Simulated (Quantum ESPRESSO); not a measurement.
```json
{"subject": "GaAs (F-43m): what a setting does to the phonons", "lattice_ang": [[-2.8047, 0.0, 2.8047], [0.0, 2.8047, 2.8047], [-2.8047, 2.8047, 0.0]], "atoms": [["Ga", 0.0, 0.0, 0.0], ["As", 0.25, 0.25, 0.25]], "method": "DFT LDA, scalar-relativistic, plane waves, GBRV ultrasoft pseudopotentials", "program": "Quantum ESPRESSO 7.5", "settings_of_one_run": "cutoff 50 Ry, 10×10×10 k-mesh, fixed occupations, response threshold 1.00e-18, field response on, q point (0, 0, 0)", "notes": "The field response is not converged in its k mesh. ε∞, the Born charges and what follows from them are probably not converged in the k mesh. These are harmonic frequencies at zero temperature: anharmonic shifts and linewidths and thermal expansion are left out.", "results": {"space_group_after_relaxation": "F-43m", "volume_per_atom": "22.1 Å³", "gap_on_the_k_mesh": "0.467 eV", "highest_optical_zone_centre_mode_no_lo_to_term": "270.0 cm⁻¹", "highest_mode_moved_by_the_lo_to_term_probably_not_converged_in_the_k_mesh": "281 cm⁻¹", "mean_high_frequency_dielectric_constant_probably_not_converged_in_the_k_mesh": "23.2", "largest_born_charge_in_size_third_of_the_trace_probably_not_converged_in_the_k_mesh": "2.19 e", "mean_static_dielectric_constant_probably_not_converged_in_the_k_mesh": "25.2", "imaginary_optical_modes_at_the_zone_centre_no_q_mesh_in_this_session": "none", "shift_between_the_two_tightest_values_of_k_divisions": "0.0100 cm⁻¹"}}
```

Measured cost of this study's runs, whether or not they are used above (LDA, GaAs, 2 atoms), on shared hosts:

| program | run | k-mesh | cutoff | hardware | runs | wall time |
| --- | --- | --- | --- | --- | --- | --- |
| Quantum ESPRESSO's pw.x | SCF | 4×4×4 to 16×16×16 | 50 Ry | 8 MPI ranks of Arm Neoverse V2 | 9 | 2.9 to 16 s each |
| Quantum ESPRESSO's pw.x | cell relaxation | 10×10×10 | 60 Ry | 8 MPI ranks of Arm Neoverse V2 | 1 | 31 s |
| Quantum ESPRESSO's ph.x | phonons by linear response | 10×10×10 to 16×16×16 | 50 Ry | 8 MPI ranks of Arm Neoverse V2 | 5 | 2.3 to 6.4 min each |
| Quantum ESPRESSO's dynmat.x | zone-centre modes, IR and Raman | 10×10×10 | 50 Ry | 1 thread of Arm Neoverse V2 | 2 | 0.47 s each |
| Quantum ESPRESSO's ph.x | phonons by linear response (altered settings) | 4×4×4 to 8×8×8 | 50 Ry | 8 MPI ranks of Arm Neoverse V2 | 3 | 44 s to 1.7 min each |

Each time is that of one step. Some steps read the files of earlier runs, which need not all be listed here.

[Host names and launcher messages were left out of these logs when they were recorded.]

[Logs are printed without paths, hosts, clocks, repeated set-up lines and the standing remarks that a program may print on its own settings, such as how far it seeks lower states.]

[Hosts, paths, dates, database ids (printed as entryN), source tags and the programs' standing remarks are cut or masked in the printed files.]
